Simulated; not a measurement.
# Be3N2 (P6_3/mmc): Rh_Be, q = +2, part 2 of 2

Wanted: the geometry of Rh_Be at charge +2 in Be3N2 (P6_3/mmc), and the states that it brings. We take a cell of 120 host atoms with 1 Be taken out and 1 Rh put in.

Plane-wave PAW DFT, PBEsol; relaxation and single points of a defect supercell at fixed charge in a uniform background.

So far: Starting point; Relaxation, PBEsol.

### Step 2. Relaxation, PBEsol (continued)

Level of this step: plane-wave PAW DFT, PBEsol; relaxation of all atoms of a defect supercell at fixed charge in a uniform background.

Relaxation path:

```
step  energy less that of the first step (eV)  largest force component (eV/Å)
   1                                   0.0000                         11.3820
   2                                  -4.9497                          3.6629
   3                                  -6.4028                          0.2353
   4                                  -6.4247                          0.6215
   5                                  -6.4585                          0.6018
   6                                  -6.5494                          0.6236
   7                                  -6.7077                          0.7412
   8                                  -6.6548                          0.9527
   9                                  -6.8046                          0.1773
  10                                  -6.8014                          0.2668
  11                                  -6.8141                          0.0615
  12                                  -6.8137                          0.2468
  13                                  -6.8184                          0.0561
  14                                  -6.8195                          0.0873
  15                                  -6.8202                          0.0286
  16                                  -6.8207                          0.0233
  17                                  -6.8122                          0.1766
  18                                  -6.8206                          0.0539
  19                                  -6.8211                          0.0120
```

Relaxation steps 8, 10, 12, 17, 18 were tried and not accepted.

The atoms that moved most (Å, from the sites as typed, ahead of the random displacement, the mean shift of all atoms taken out):

```
atom      dx      dy      dz  length
N119   0.318   0.121  -0.002   0.340
N118  -0.297   0.087  -0.001   0.309
N112   0.006   0.011   0.188   0.188
N109   0.006   0.013  -0.187   0.187
Be95   0.167   0.070  -0.027   0.183
 N30  -0.019  -0.178   0.002   0.179
Be98   0.162   0.070   0.024   0.178
Be94  -0.153   0.053  -0.027   0.164
```

The largest force component ends at 0.0120 eV/Å, within the tolerance of 0.02 eV/Å. The energy fell by 6.82 eV, counted from the randomly displaced start.

Neighbours of Rh106 at the end:

```
atom  distance (Å)
N119         1.910
 N30         1.914
N118         1.917
N112         2.241
N109         2.243
Be98         2.433
Be95         2.437
Be97         2.451
Be94         2.452
```

### Step 3. Levels and charges at this geometry

The relaxed structure is kept and the sampling changed to a 2×2×2 shifted mesh. This run also reports how far each state near the gap is spread, and the spin density at the nuclei.

The sampling is now a 2×2×2 shifted mesh.

qp2_M1.point/input.yaml reads:

```yaml
crystal:
  checkpoint: "../qp2_M1.relax.run"
  host: checkpoint
total_charge: 2
basis:
  ecutwfc: 420
  xc_grid: 2
hamiltonian:
  xc: pbesol
kpoints:
  mp_grid: { grid: [2, 2, 2], shift: [0.5, 0.5, 0.5] }
magnetization:
  spin_polarized: true
  initial_magnetization: 1
  spin_locking: { lock_magnetization: hard }
scf:
  occupations: { method: fermi_dirac, width: 0.01 }
  max_iter: 80
output:
  forces: true
  eigenvalues: true
  charged_corrections:
    epsilon: [4.54, 4.54, 5.47]
    static_epsilon: [11.71, 11.71, 32.82]
    defect_position: [0.5, 0.5, 0.75]
  eigenstates: { localisation: true }
  populations: true
  efg: {}
checkpoint:
  read: "../qp2_M1.relax.run"
  write: "../qp2_M1.point.run"
  compress: false
  write_wavefunctions: false
  write_every: 100000
```

Command:

```bash
> dft run input.yaml --threads 8 --pin off --max-ram 22609MiB --backend cpu --events-out ev --progress --plain --runs-dir out
```

Numbers of over 12 decimals in the logs are rounded to 6 here.

The program printed:

```text
[...]
crystal.checkpoint: the structure is that of <dir>, a `relax` run, at its step 19: its result, under pbesol at a charge of 2 e; 120 atoms read, 1 with a starting moment; crystal.structure_sha256 for this input is
Rh: output.efg is read without spin–orbit coupling, which moves field gradients at and beside such atoms by some per cent and up to a factor of two; PAW files take it under magnetization.noncollinear and magnetization.spin_orbit
[...]
Crystal: 120 atoms, lattice volume = 812.349 Å³
Basis set: ecut = 420 eV, 15933 PW (Γ), exchange–correlation on 144×144×144 points (8 copies of the dense FFT grid, shifted against one another)
Bands: 319, of which v1, the nominal top of the filled ones, is band 199 counted from 1 (198 counted from 0)
Symmetry: 1 space group operations
[...]
k-points: 4 of 8 (time reversal used)
[...]
Stability of the state it starts from, as read at its close in the collinear treatment: not read negative (Ritz values of 1 − χ₀K, real part plus size of imaginary part, from 0.75 to 0.90, by its mixing steps under no symmetry); [...]
Starting moments: Σ|m| = 1 μB on 1 of 120 sites; this step starts from the density that it was given
[...]
iter 1 solved again at ethr=5.76e-7 eV; its pass at ethr=3.10e-3 eV (dr2=2.29e-3 eV) is discarded
[...]
SCF iter   7: F=-31066.796764 eV  HF=-31066.796764 eV  |F-HF|=1.00e-9  |Δ(HF+E_count)|=   2.84e-8  Δρ=6.64e-7 (↑6.52e-7 ↓6.64e-7)  dr2=7.50e-9  dr2_m=2.85e-10  M=1.000 μB ∫|m|=1.096 μB  ethr=2.52e-11  ⟨swp⟩=13.2  Hψ=13084  notcnv=0
SCF 1 converged in 7 iterations: F = -31066.796764 eV  dr2 = 7.50e-9
[...]
SCF converged after 7 iterations
[...]
Magnetization: 1.0000 μB (199.0000 up, 198.0000 down)
Absolute magnetization: 1.0714 μB (∫|ρ↑−ρ↓|, with the PAW one-centre terms)
[...]
Per-site moments (μB) at R_I (Å): [(3.8107700333697724e-5, 0.682564), (-9.506258515495874e-6, 0.679144), (2.1209327373005857e-5, 0.682830), [... 117 left out ...]
Free energy (F): -31066.796764 eV
[...]
Internal energy: -31066.796764 eV  (E = F + TS)
E sigma→0 (E₀):  -31066.796764 eV
Fermi energy:    9.513236 (↑ 9.525437, ↓ 8.966929) eV
[...]
--- Forces (eV/Å), atoms counted from 1 ---
  atom   1  Be     0.00230294    -0.00282647     0.00563542
  atom   2  Be    -0.00061086    -0.00795757    -0.00276264
  [... 3 atoms left out ...]
  atom   6  Be     0.00011081     0.00654721     0.00557769
  [... 2 atoms left out ...]
  atom   9  Be     0.00011806     0.00409995     0.00287509
  [... 20 atoms left out ...]
  atom  30  N     -0.00877759     0.03583852    -0.00940243
  [... 63 atoms left out ...]
  atom  94  Be     0.00026455     0.00550769    -0.01199631
  [... 2 atoms left out ...]
  atom  97  Be     0.00218257     0.00641134     0.01503134
  [... 8 atoms left out ...]
  atom 106  Rh     0.00118892    -0.13222260     0.00193036
  [... 2 atoms left out ...]
  atom 109  N     -0.00335350    -0.00039972    -0.01358244
  [... 2 atoms left out ...]
  atom 112  N     -0.00265630     0.00370538     0.00241321
  [... 5 atoms left out ...]
  atom 118  N      0.05277202     0.00849451    -0.00601382
  atom 119  N     -0.06711209     0.01427338    -0.00894259
  [... 1 atom left out ...]
  max |Σ_I F_I| component: 4.46e-5 eV/Å
--- PAW observables at the nuclei: V_zz in 10²¹ V/m², potentials from the cell's mean, atoms counted from 1 ---
  [... 10 lines on atoms farther from the defect left out ...]
  atom   6  Be V_zz =    +0.221648   η = 0.1170   by run symmetry: allowed
            electrostatic potential = -244.027776 V   contact ρ = 235.692020 e/Å³   contact ρ_s (e/Å³): all electrons -0.003985, valence -0.004197
  [... 4 lines on atoms farther from the defect left out ...]
  atom   9  Be V_zz =    +0.232381   η = 0.0269   by run symmetry: allowed
[...]
atom  30  N  V_zz =    +7.184422   η = 0.1346   by run symmetry: allowed
[...]
atom  94  Be V_zz =    +0.299502   η = 0.0501   by run symmetry: allowed
[...]
atom  97  Be V_zz =    +0.297706   η = 0.0483   by run symmetry: allowed
[...]
atom 106  Rh V_zz =   +17.128972   η = 0.7226   by run symmetry: allowed
[...]
atom 109  N  V_zz =    +4.015461   η = 0.0108   by run symmetry: allowed
[...]
atom 112  N  V_zz =    +4.020055   η = 0.0115   by run symmetry: allowed
[...]
atom 118  N  V_zz =    +4.442731   η = 0.0188   by run symmetry: allowed
[...]
atom 119  N  V_zz =    +3.704812   η = 0.1369   by run symmetry: allowed
[...]
F Makov-Payne    = n/a  (the rows are of the electrons' constant alone; dft place-levels tells what screens the charge)
[...]
--- Band table (eV; the first three rows and the last of 8) ---
[...]
[... further k-points left out ...]
--- Löwdin populations: 120 sites ---
  site symbol       q [e]    m [muB]
     0     Be      0.5174     0.0000
     1     Be      0.5183    -0.0000
  [... 3 atoms left out ...]
     5     Be      0.5111    -0.0004
  [... 2 atoms left out ...]
     8     Be      0.5108    -0.0004
  [... 20 atoms left out ...]
    29      N      6.4217     0.0652
  [... 63 atoms left out ...]
    93     Be      0.5110     0.0004
  [... 2 atoms left out ...]
    96     Be      0.5110     0.0004
  [... 8 atoms left out ...]
   105     Rh     16.2294     0.4373
  [... 2 atoms left out ...]
   108      N      6.5620     0.0033
  [... 2 atoms left out ...]
   111      N      6.5616     0.0034
  [... 5 atoms left out ...]
   117      N      6.5074     0.1804
   118      N      6.5189     0.1962
  [... 1 atom left out ...]
  spilling = 0.046124 (of n_electrons = 397.000000)
```

It took 2.6 min on 8 threads of Arm Neoverse V2, shared host; peak memory 8.8 GiB; 17 min of CPU time.

In the SCF lines HF is the Harris–Foulkes energy and dr2 the Hartree energy of the density residual, in eV; the loop may stop once dr2 is under the threshold and the program's other checks hold. Hψ counts applications of the Hamiltonian.

Under PBEsol at a 2×2×2 shifted mesh the largest force component on this structure is 0.13 eV/Å, so it isn't at rest in these settings.

From eigenstates.tsv, first k-point; energies on the run's zero. The participation number counts the atoms that a state is spread over, of 120; bands count from 0.

```
spin  band  energy (eV)  occupation  participation  largest share on  share
down   192        7.668        1.00           46.4               N55   0.05
down   193        7.697        1.00           48.4              N115   0.05
down   194        7.727        1.00           60.9               N86   0.03
down   195        7.887        1.00            7.3             Rh106   0.35
down   196        7.963        1.00           44.1             Rh106   0.06
down   197        8.149        1.00            7.9             Rh106   0.33
down   198        9.790        0.00            4.5             Rh106   0.42
down   199        9.946        0.00            4.5             Rh106   0.42
down   200       10.397        0.00            4.9             Rh106   0.41
down   201       12.604        0.00          108.9              N109   0.02
down   202       12.690        0.00           84.7             Be108   0.02
  up   193        7.681        1.00           45.9              N115   0.05
  up   194        7.715        1.00           54.7             Rh106   0.05
  up   195        7.808        1.00           13.7             Rh106   0.24
  up   196        7.926        1.00           29.2             Rh106   0.14
  up   197        8.060        1.00           17.6             Rh106   0.21
  up   198        9.248        1.00            5.2             Rh106   0.38
  up   199        9.828        0.00            4.6             Rh106   0.41
  up   200       10.251        0.00            4.9             Rh106   0.41
  up   201       12.597        0.00          108.1              N109   0.02
  up   202       12.687        0.00           84.7             Be108   0.02
  up   203       12.774        0.00           92.8              Be13   0.02
```

Under PBEsol at the first k-point of a 2×2×2 shifted mesh, the highest filled state is spin up, spread over 5 of 120 atoms, and the lowest empty one, 0.54 eV above it, is spin down, spread over 5 of 120 atoms.

Valence electrons by atom (Löwdin), nearest atoms first, with the excess over far atoms of the same element, which can also hold differences between inequivalent host sites (the log counts sites from 0):

```
 atom  distance from the centre (Å)  electrons  excess
Rh106                          0.10     16.229       -
  N30                          1.81      6.422  -0.403
 N118                          1.94      6.507  -0.317
 N119                          1.98      6.519  -0.306
 N109                          2.24      6.562  -0.263
 N112                          2.24      6.562  -0.263
  Be6                          2.44      0.511  -0.006
  Be9                          2.45      0.511  -0.006
```

The largest moments in the atoms' spheres: Rh106 0.34, N119 0.10, N118 0.09, N30 0.04, N90 0.02, N60 0.01 μB.

Contact couplings A = (2/3) μ0 ge μB gN μN ρs / (2S h), for each element's most abundant magnetic isotope:

```
 atom  isotope  distance from the centre (Å)  contact spin density (e/Å³)  A (MHz)
Rh106    103Rh                          0.10                       -0.677     14.2
 Be17      9Be                          2.92                       0.0620     -5.8
 Be18      9Be                          2.90                       0.0544     -5.1
 Be48      9Be                          2.99                       0.0413     -3.8
 N118      14N                          1.94                       0.0750      3.6
 N119      14N                          1.98                       0.0689      3.3
  N90      14N                          4.41                       0.0634      3.0
  N60      14N                          4.40                       0.0577      2.8
 Be78      9Be                          5.66                       0.0186     -1.7
 Be47      9Be                          5.66                       0.0182     -1.7
```

From the caveats of place-levels on the PBEsol run of this state at a 2×2×2 shifted mesh, each cut to its opening words:

- charge +2 (1 μB): it parts from the run that its charge is read beside by 2 carriers, of which the mean alone is read, by its potential at epsilon [4.54, 4.54, 5.47], taken for [...]
- charge +2 (1 μB): the far atoms show a dipole or second moment of the defect's charge, for which the correction takes or leaves out 0.06 eV: further moments aren't read, and the [...]
- charge +2 (1 μB): its displacements don't fall off away from the defect: farther atoms stand 0.016 Å off the host's places

### Step 4. What came out

* charge: +2
* total moment: 1.00 μB, locked in the input
* energy gained in the first finished relaxation of this state as set up: 6.82 eV, from the randomly displaced start
* largest displacement from the ideal sites: 0.34 Å
* neighbours of Rh106: N 1.91, N 1.91, N 1.92, N 2.24, N 2.24, Be 2.43, Be 2.44, Be 2.45, Be 2.45 Å
* correction by place-levels, image charge and alignment (PBEsol): 1.33 eV
* move of Rh106 off its site: 0.10 Å
* highest filled state at the first k-point: spin up, spread over 5 of 120 atoms
* lowest empty state at the first k-point: 0.54 eV above it, spin down, spread over 5 of 120 atoms
* largest moment in an atom's sphere: 0.34 μB on Rh106
* largest contact hyperfine coupling: 14.2 MHz (103Rh, Rh106)

What this shows: At charge +2 the cell relaxes by 6.82 eV from its start (a figure that depends in part on that start) in its first finished relaxation; after the last one (PBEsol) atoms stand up to 0.34 Å from the ideal sites; at the first k-point the highest filled state is spread over 5 of 120 atoms and the lowest empty one lies 0.54 eV above it. place-levels (PBEsol) holds charge +2 at 1 μB (lowest), 3 μB (1.26 eV over the lowest) and 5 μB (2.70 eV over the lowest), and puts (+2/+1) at 0.95 eV above the valence top, with a gap of 3.25 eV. The energy fell by 6.821 eV from the randomly displaced start; against the sites as typed, N119 ends farthest off, by 0.34 Å, once the mean shift is taken out. Against a neutral run at the same places, place-levels reads the difference in charge as narrow (1.32 Å where it is widest against the cell, wide from 1.47 Å); the carrier so read can be that of either run. Keep in mind: PBEsol makes the gap too small and tends to spread out bound carriers; spin–orbit coupling, which can matter with heavy atoms, is left out; force components of up to 0.13 eV/Å remain in a run at the final settings.

[Logs are printed without paths, hosts, clocks, repeated set-up lines and the standing remarks that a program may print on its own settings, such as how far it seeks lower states.]

[Hosts, paths, dates, database ids (printed as entryN), source tags and the programs' standing remarks are cut or masked in the printed files.]

[A defect's name tells the site on which it was built; relaxed atoms can leave that site.]

[For some hosts the program warned that the k-mesh of the response run may be too coarse for force constants and the static dielectric constant; such warnings are not shown here.]
